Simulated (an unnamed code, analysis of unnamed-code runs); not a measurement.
## Where Hf_Al puts its levels in the gap of AlN (F-43m)

Wanted: the transition levels of a substitutional impurity in AlN (F-43m), from a cell of 54 host atoms with 1 Al taken out and 1 Hf put in.

Method: place-levels on PBE runs: charge-transition levels and formation energies with image-charge correction and potential alignment at the atomic sites; PAW set soft_1, in the unnamed code.

### 1. The starting structure

The cell holds 54 atoms: 26 Al, 27 N and 1 Hf. Its edges and angles: a = 9.339 Å, b = 9.339 Å, c = 9.339 Å, α = 60.0°, β = 60.0°, γ = 60.0°. It derives from AlN (space group F-43m). Nearest the centre at fractional (0.333, 0.667, 0.667): Hf35 at 0.00 Å, N30 at 1.91 Å, N18 at 1.91 Å, N36 at 1.91 Å, N34 at 1.91 Å, Al29 at 3.11 Å, Al17 at 3.11 Å, Al21 at 3.11 Å.

Coordinates:

```xyz
54
Lattice="0.0000 6.6037 6.6037 6.6037 0.0000 6.6037 6.6037 6.6037 0.0000" Properties=species:S:1:pos:R:3 pbc="T T T"
Al    0.0000    0.0000    0.0000
N     1.1006    1.1006    1.1006
Al    2.2012    2.2012    0.0000
N     3.3019    3.3019    1.1006
Al    4.4025    4.4025    0.0000
N     5.5031    5.5031    1.1006
Al    2.2012    0.0000    2.2012
N     3.3019    1.1006    3.3019
Al    4.4025    2.2012    2.2012
N     5.5031    3.3019    3.3019
Al    6.6037    4.4025    2.2012
N     7.7044    5.5031    3.3019
Al    4.4025    0.0000    4.4025
N     5.5031    1.1006    5.5031
Al    6.6037    2.2012    4.4025
N     7.7044    3.3019    5.5031
Al    8.8050    4.4025    4.4025
N     9.9056    5.5031    5.5031
Al    0.0000    2.2012    2.2012
N     1.1006    3.3019    3.3019
Al    2.2012    4.4025    2.2012
N     3.3019    5.5031    3.3019
Al    4.4025    6.6037    2.2012
N     5.5031    7.7044    3.3019
Al    2.2012    2.2012    4.4025
N     3.3019    3.3019    5.5031
Al    4.4025    4.4025    4.4025
N     5.5031    5.5031    5.5031
Al    6.6037    6.6037    4.4025
N     7.7044    7.7044    5.5031
Al    4.4025    2.2012    6.6037
N     5.5031    3.3019    7.7044
Al    6.6037    4.4025    6.6037
N     7.7044    5.5031    7.7044
Hf    8.8050    6.6037    6.6037
N     9.9056    7.7044    7.7044
Al    0.0000    4.4025    4.4025
N     1.1006    5.5031    5.5031
Al    2.2012    6.6037    4.4025
N     3.3019    7.7044    5.5031
Al    4.4025    8.8050    4.4025
N     5.5031    9.9056    5.5031
Al    2.2012    4.4025    6.6037
N     3.3019    5.5031    7.7044
Al    4.4025    6.6037    6.6037
N     5.5031    7.7044    7.7044
Al    6.6037    8.8050    6.6037
N     7.7044    9.9056    7.7044
Al    4.4025    4.4025    8.8050
N     5.5031    5.5031    9.9056
Al    6.6037    6.6037    8.8050
N     7.7044    7.7044    9.9056
Al    8.8050    8.8050    8.8050
N     9.9056    9.9056    9.9056
```

Known beforehand: the electronic dielectric constant, 4.64, and the static one, 8.51, computed on the host (DFPT, PBEsol, on the r2SCAN cell), and a cell off the functional's own equilibrium shifts the ionic part.

The cell's shortest repeat is 9.3 Å.

### 2. Charge states

Levels follow from differences of total energies between charge states, each relaxed by itself.

Random displacements of about 0.05 Å break the site symmetry at the start, so that the relaxation can reach a distorted minimum if there is one. Forces are taken at the zone centre alone. The cell holds 1 electron more than the neutral one, with a uniform background that keeps it neutral on the whole.

The sampling was tested on the host first: at the k-points planned (1x1x1 Gamma-centred) its energy lies 0.099 eV an atom from the dense-mesh value, so the final energies take a denser sampling.

One state's input; the others differ in charge, spin, start and seed, and in occupations where the table says so.

Contents of qm1.relax_smeared/input.yaml:

```yaml
crystal:
  lattice:
    - [0.0, 6.60374937, 6.60374937]
    - [6.60374937, 0.0, 6.60374937]
    - [6.60374937, 6.60374937, 0.0]
  atoms:
    - { symbol: Al, position: [0.0, 0.0, 0.0] }
    - { symbol: "N", position: [0.08333333, 0.08333333, 0.08333333] }
    - { symbol: Al, position: [0.0, 0.0, 0.33333333] }
    - { symbol: "N", position: [0.08333333, 0.08333333, 0.41666667] }
    - { symbol: Al, position: [0.0, 0.0, 0.66666667] }
    - { symbol: "N", position: [0.08333333, 0.08333333, 0.75] }
    - { symbol: Al, position: [0.0, 0.33333333, 0.0] }
    - { symbol: "N", position: [0.08333333, 0.41666667, 0.08333333] }
    - { symbol: Al, position: [0.0, 0.33333333, 0.33333333] }
    - { symbol: "N", position: [0.08333333, 0.41666667, 0.41666667] }
    - { symbol: Al, position: [0.0, 0.33333333, 0.66666667] }
    - { symbol: "N", position: [0.08333333, 0.41666667, 0.75] }
    - { symbol: Al, position: [0.0, 0.66666667, 0.0] }
    - { symbol: "N", position: [0.08333333, 0.75, 0.08333333] }
    - { symbol: Al, position: [0.0, 0.66666667, 0.33333333] }
    - { symbol: "N", position: [0.08333333, 0.75, 0.41666667] }
    - { symbol: Al, position: [0.0, 0.66666667, 0.66666667] }
    - { symbol: "N", position: [0.08333333, 0.75, 0.75] }
    - { symbol: Al, position: [0.33333333, 0.0, 0.0] }
    - { symbol: "N", position: [0.41666667, 0.08333333, 0.08333333] }
    - { symbol: Al, position: [0.33333333, 0.0, 0.33333333] }
    - { symbol: "N", position: [0.41666667, 0.08333333, 0.41666667] }
    - { symbol: Al, position: [0.33333333, 0.0, 0.66666667] }
    - { symbol: "N", position: [0.41666667, 0.08333333, 0.75] }
    - { symbol: Al, position: [0.33333333, 0.33333333, 0.0] }
    - { symbol: "N", position: [0.41666667, 0.41666667, 0.08333333] }
    - { symbol: Al, position: [0.33333333, 0.33333333, 0.33333333] }
    - { symbol: "N", position: [0.41666667, 0.41666667, 0.41666667] }
    - { symbol: Al, position: [0.33333333, 0.33333333, 0.66666667] }
    - { symbol: "N", position: [0.41666667, 0.41666667, 0.75] }
    - { symbol: Al, position: [0.33333333, 0.66666667, 0.0] }
    - { symbol: "N", position: [0.41666667, 0.75, 0.08333333] }
    - { symbol: Al, position: [0.33333333, 0.66666667, 0.33333333] }
    - { symbol: "N", position: [0.41666667, 0.75, 0.41666667] }
    - { symbol: Hf, position: [0.33333333, 0.66666667, 0.66666667] }
    - { symbol: "N", position: [0.41666667, 0.75, 0.75] }
    - { symbol: Al, position: [0.66666667, 0.0, 0.0] }
    - { symbol: "N", position: [0.75, 0.08333333, 0.08333333] }
    - { symbol: Al, position: [0.66666667, 0.0, 0.33333333] }
    - { symbol: "N", position: [0.75, 0.08333333, 0.41666667] }
    - { symbol: Al, position: [0.66666667, 0.0, 0.66666667] }
    - { symbol: "N", position: [0.75, 0.08333333, 0.75] }
    - { symbol: Al, position: [0.66666667, 0.33333333, 0.0] }
    - { symbol: "N", position: [0.75, 0.41666667, 0.08333333] }
    - { symbol: Al, position: [0.66666667, 0.33333333, 0.33333333] }
    - { symbol: "N", position: [0.75, 0.41666667, 0.41666667] }
    - { symbol: Al, position: [0.66666667, 0.33333333, 0.66666667] }
    - { symbol: "N", position: [0.75, 0.41666667, 0.75] }
    - { symbol: Al, position: [0.66666667, 0.66666667, 0.0] }
    - { symbol: "N", position: [0.75, 0.75, 0.08333333] }
    - { symbol: Al, position: [0.66666667, 0.66666667, 0.33333333] }
    - { symbol: "N", position: [0.75, 0.75, 0.41666667] }
    - { symbol: Al, position: [0.66666667, 0.66666667, 0.66666667] }
    - { symbol: "N", position: [0.75, 0.75, 0.75] }
  host:
    repeats: [3, 3, 3]
    atoms:
      - { symbol: Al, position: [0.0, 0.0, 0.0] }
      - { symbol: "N", position: [0.25, 0.25, 0.25] }
total_charge: -1
basis:
  ecutwfc: 420
  xc_grid: 2
hamiltonian:
  xc: pbe
  pseudopotentials: { kind: paw, paw: { folder: soft_1 } }
kpoints:
  mp_grid: { grid: [1, 1, 1] }
scf:
  occupations: { method: fermi_dirac, width: 0.01 }
  max_iter: 60
output:
  forces: true
  charged_corrections:
    epsilon: 4.64
    static_epsilon: 8.51
    defect_position: [0.333333, 0.666667, 0.666667]
relax:
  f_tol: 0.01
  max_steps: 80
  random_displacement: { amplitude: 0.05, seed: 5149 }
checkpoint:
  write: "../qm1.relax_smeared.run"
  compress: false
  write_wavefunctions: true
  write_every: 100000
```

Launch:

```bash
> dft run input.yaml --threads 4 --pin off --max-ram 7536MiB --backend cpu --events-out ev --progress --plain --runs-dir out
```

Defect states can disperse in a cell of this size, so the energy is taken again at a 2×2×2 shifted mesh, on the relaxed structure.

The run of this state that the levels use, under PBE:

Contents of qm1.point/input.yaml:

```yaml
crystal:
  checkpoint: "../qm1.relax_smeared.run"
  host: checkpoint
total_charge: -1
basis:
  ecutwfc: 420
  xc_grid: 2
hamiltonian:
  xc: pbe
  pseudopotentials: { kind: paw, paw: { folder: soft_1 } }
kpoints:
  mp_grid: { grid: [2, 2, 2], shift: [0.5, 0.5, 0.5] }
scf:
  occupations: { method: fermi_dirac, width: 0.01 }
  max_iter: 60
output:
  forces: true
  eigenvalues: true
  charged_corrections:
    epsilon: 4.64
    static_epsilon: 8.51
    defect_position: [0.333333, 0.666667, 0.666667]
  eigenstates: { localisation: true }
  populations: true
  band_densities: [{ bands: [v1, v1] }, { bands: [c1, c1] }]
  write_density: true
  write_potential: true
  volumetric_format: npy
  elf: true
checkpoint:
  read: "../qm1.relax_smeared.run"
  write: "../qm1.point.run"
  compress: false
  write_wavefunctions: false
  write_every: 100000
```

Relaxations under PBE at the zone centre alone; times on 4 threads of Arm Neoverse N1, shared host:

| charge | moment (μB) | occupations | outcome | steps | largest displacement against the far atoms (Å) | time |
| --- | --- | --- | --- | --- | --- | --- |
| −1 | 0 | fermi-dirac | converged | 6 | 0.12 | 25 s |
| 0 | 1 | fermi-dirac | converged | 14 | 0.15 | 2.6 min |
| −1 | 2 | fermi-dirac | converged | 12 | 0.15 | 2.2 min |

Single points under PBE at a 2×2×2 shifted mesh; times on 4 threads of Arm Neoverse N1, shared host:

| charge | moment (μB) | occupations | outcome | time |
| --- | --- | --- | --- | --- |
| −1 | 0 | fermi-dirac | converged | 57 s |
| 0 | 1 | fermi-dirac | converged | 2.1 min |
| −1 | 2 | fermi-dirac | converged | 2.5 min |

Distances (Å) from Hf35 to the nearest atoms after relaxation with PBE:

| charge | moment (μB) | 1. | 2. | 3. | 4. | 5. | 6. |
| --- | --- | --- | --- | --- | --- | --- | --- |
| −1 | 0 | N 2.03 | N 2.03 | N 2.03 | N 2.03 | Al 3.15 | Al 3.15 |
| −1 | 2 | N 2.04 | N 2.04 | N 2.04 | N 2.10 | Al 3.03 | Al 3.03 |
| 0 | 1 | N 2.03 | N 2.03 | N 2.03 | N 2.10 | Al 3.03 | Al 3.03 |

### 3. Placing the levels, PBE

A charged cell interacts with its images and the background, and its potential has another zero than the host's. place-levels removes the first by a point-charge model, screened by the static dielectric constant since the ions have relaxed around the charge, and the second by comparing potentials at atoms far from the defect.

The host is a run of the defect-free crystal in the same cutoffs, grids and k-points, so that basis and sampling errors cancel in part in the differences. Its band edges come from a run of the primitive cell that searches the zone for them. Chemical potentials are energies per atom of Al (fcc) and Hf (hcp), run with the same functional and cutoff.

Contents of levels.point.yaml:

```yaml
host:
  run: host.point.run
  levels_from: { run: edges.point.run }
states: [qm1.point.run, q0_M1.point.run, qm1_M2.point.run]
geometry_from:
  qm1.point.run: qm1.relax_smeared.run
  q0_M1.point.run: q0_M1.relax_smeared.run
  qm1_M2.point.run: qm1_M2.relax_smeared.run
chemical_potentials:
  Al:
    energy: -537.508808
    dataset: <sha256 of the dataset>
  Hf:
    energy: -15722.208046
    dataset: "<sha256 of the dataset>"
epsilon: 4.64
static_epsilon: 8.51
vertical:
  - { from: qm1.point.run, to: qm1.point_neutral.run }
  - { from: qm1_M2.point.run, to: qm1_M2.point_neutral.run }
```

Launch:

```bash
> dft place-levels levels.point.yaml -- --threads 4 --pin off --max-ram 7536MiB
```

Numbers of over 12 decimals in the logs are rounded to 6 here.

Output:

```text
[... repeated set-up lines and file paths are left out, and long positions are rounded to six places ...]
(0/-1) 3.311 eV above the valence edge (+3.815 eV without the band-filling correction), 0.000 eV under the conduction edge
formation energy of charge 0: +2.166 eV with the Fermi level at the valence edge
formation energy of charge -1: +5.477 eV with the Fermi level at the valence edge
vertical -1 to 0: no energy, since no alignment is typed
  the change from vertical[0].from (qm1.point.run) to vertical[0].to (qm1.point_neutral.run): by its potential at epsilon 4.64 it stands at 0.295 0.629 0.628, with an rms radius of about 4.4 Å (2.6 2.6 2.6 Å across the planes of the cell's vectors); [...]
vertical -1 to 0: no energy, since no alignment is typed
  the change from vertical[1].from (qm1_M2.point.run) to vertical[1].to (qm1_M2.point_neutral.run): by its potential at epsilon 4.64 it stands at 0.308 0.641 0.716, with an rms radius of about 3.6 Å (2.0 2.0 2.1 Å across the planes of the cell's vectors); [...]
  edges by pbe of host.levels_from (edges.point.run), its mesh sampled to repeats of 34.24 Å (the valence edge +0.036 eV and the conduction edge -0.398 eV from those of the host's own run), gap 3.311 eV; the host is sampled to repeats of 18.68 Å
  the defect's cells are sampled to repeats of 18.68 Å, like sampling
  charge 0: +0.000 eV for its dipole among its images, +0.000 omitted
  charge -1: -40125.8522 eV with its correction of -0.315 eV, at epsilon 8.51, aligned at sites: +0.6087 eV, mean over 19 atomic sites at or beyond 4.67 Å from the defect at [0.3333, 0.6667, 0.6667], with +0.000000 for the charge's moments and without [...]
  states[0] (qm1.point.run): levels filled in part (TS 0.001 eV): its energy is of no whole electron's
  charge -1: states[2] (qm1_M2.point.run) stands 0.348 eV higher, with a moment of 2.00 μB against 0.00
  states[2] (qm1_M2.point.run): levels filled in part (TS 0.003 eV): its energy is of no whole electron's
  of states[1] (q0_M1.point.run): its alignment with the host at atomic sites is doubtful: the mean over the far sites moves by +0.0598 eV from their farther parts to their nearer, more than 0.05 eV. [...]
  of states[0] (qm1.point.run): how wide its charge is, is not read beside other atoms or cores, and a band state would take no correction. [...]
  of states[2] (qm1_M2.point.run): it parts from the run at its places by a charge that spreads by about 2.1 Å along one vector (1.3 Å or more is wide), by its potential at epsilon 4.64, taken for that of held ions (one typed too small widens it), where the [...]
  vertical[0].from (qm1.point.run): levels filled in part (TS 0.001 eV): its energy is of no whole electron's
  of vertical[0].from (qm1.point.run): it parts from the run at its places by a charge that spreads by about 2.6 Å along one vector (1.3 Å or more is wide), by its potential at epsilon 4.64, taken for that of held ions (one typed too small widens it), where [...]
  of vertical[0].to (qm1.point_neutral.run): its moments are held at its close (magnetization.spin_locking), by a field of 0.186 eV a Bohr magneton, and its energy and levels are of the state that this holds: a run that lets them go can end lower
  vertical[1].from (qm1_M2.point.run): levels filled in part (TS 0.003 eV): its energy is of no whole electron's
  of vertical[1].from (qm1_M2.point.run): its moments are held at its close (magnetization.spin_locking), by a field of 0.224 eV a Bohr magneton, and its energy and levels are of the state that this holds: a run that lets them go can end lower; [...]
```

It took 0.49 s on 4 threads of Arm Neoverse N1, shared host.

Levels between the charges placed, in eV above the valence top:

|  | gap (eV) | (0/−1) |
| --- | --- | --- |
| PBE | 3.31 | 3.31 |

Corrections by state:

| charge | moment (μB) | image terms and alignment (eV) | band filling (eV) | ε used | over the lowest of its charge, as the program ranks them, band filling apart (eV) |
| --- | --- | --- | --- | --- | --- |
| 0 | 1.0 | 0.000 | - | - | 0.000 |
| −1 | 0.0 | -0.315 | -0.503 | 8.51 | 0.000 |
| −1 | 2.0 | -0.318 | - | 8.51 | 0.348 |

The charged structures listed were also run neutral, and place-levels reads from each pair, by the potential or the spins, how wide the charge is by which they differ; that can be the carrier of either run.

| charge | rms radius (Å) | spread where it is widest against the cell (Å) | wide from (Å) | reading |
| --- | --- | --- | --- | --- |
| −1 | 4.4 | 2.56 | 1.32 | wide |

The neutral runs of these pairs need not share the spin of the lowest neutral state, and very wide values only mean spread over the cell.

From the program's caveats on the states, each cut to its opening words:

- charge 0 (1 μB): its alignment with the host at atomic sites is doubtful: the mean over the far sites moves by +0.0598 eV from their farther parts to their nearer, more than [...]
- charge −1: how wide its charge is, is not read beside other atoms or cores, and a band state would take no correction
- charge −1: a band-filling correction moves a carrier to the host's band edge, which changes its energy by -0.503 eV
- charge −1: the host's ions (past the first shell or, of a walk that freed a part, those that it held) aren't shown at rest: they stand up to 0.045 Å off their sites, 1.64 [...]
- charge −1 (2 μB): it parts from the run at its places by a charge that spreads by about 2.1 Å along one vector (1.3 Å or more is wide), by its potential at epsilon 4.64, taken [...]
- charge −1 (2 μB): its alignment with the host at atomic sites is doubtful: the mean over the far sites moves by +0.0663 eV from their farther parts to their nearer, more than [...]
- charge −1 (2 μB): the host's ions (past the first shell or, of a walk that freed a part, those that it held) aren't shown at rest: they stand up to 0.067 Å off their sites, 1.25 [...]
- charge −1 (2 μB): its moments are held at its close (magnetization.spin_locking), by a field of 0.224 eV a Bohr magneton, and its energy and levels are of the state that this [...]

Formation energies (eV), elemental references (Δμ(Al) = 0.00 eV, Δμ(Hf) = 0.00 eV):

| charge | Fermi level at the valence top | at the conduction bottom |
| --- | --- | --- |
| 0 | 2.17 | 2.17 |
| −1 | 5.48 | 2.17 |

### 4. Summary of results

| Property | Result |
| --- | --- |
| gap of the host | 3.31 eV (PBE) |
| level (0/minus 1) | 3.31 eV above the valence top, at the conduction bottom (3.81 eV above the valence top without the band-filling term) |
| lowest of the charges placed, just above the valence top (0.02 eV) | 0 |
| lowest of the charges placed, just below the conduction bottom (0.02 eV) | 0 |
| lowest formation energy at mid-gap of the charges run, elemental references | 2.17 eV |
| standing of these levels | doubtful, see below |

In words: Of the charges placed (−1 and 0), 0 is the lowest from 0.02 eV above the valence top to 0.02 eV below the conduction bottom, a gap of 3.31 eV. A neutral run at a charged structure lies 0.09 eV below the neutral state placed. Unless it holds a band carrier, charge 0 isn't at its lowest here, and with that energy the steps would read (0/−1) 3.40 eV, which can change which charges are lowest. Charges above 0 were not placed, so these runs say nothing of levels that involve them. States placed: 0 at 1 μB; −1 at 0 μB and 2 μB. Other spin states or structures, where not listed, weren't placed. The program finds carriers beyond a band edge of the host and adds a band-filling term at charge −1 (-0.50 eV); steps to such a charge show no bound level, and a defect level inside a band would be read the same way. Hf is taken at its element; compounds, which aren't counted here, bound the chemical potentials and would shift these formation energies. The program doubts the alignment of potentials for at least one state, a sign that the cell is small. Keep in mind: PBE makes the gap too small and tends to spread out bound carriers; where a gas molecule sets a chemical potential or the host's formation energy, its binding is uncorrected; spin–orbit coupling, which can matter with heavy atoms, is left out; force components of up to 0.60 eV/Å remain in a run at the final settings.

[Logs are printed without paths, hosts, clocks, repeated set-up lines and the standing remarks that a program may print on its own settings, such as how far it seeks lower states.]

[Hosts, paths, dates, database ids (printed as entryN), source tags and the programs' standing remarks are cut or masked in the printed files.]

[Where a table of states has a column of steps, it counts the stored structures, which are thinned; the runs took as many ionic steps or more.]

[A defect's name tells the site on which it was built; relaxed atoms can leave that site.]

[For some hosts the program warned that the k-mesh of the response run may be too coarse for force constants and the static dielectric constant; such warnings are not shown here.]
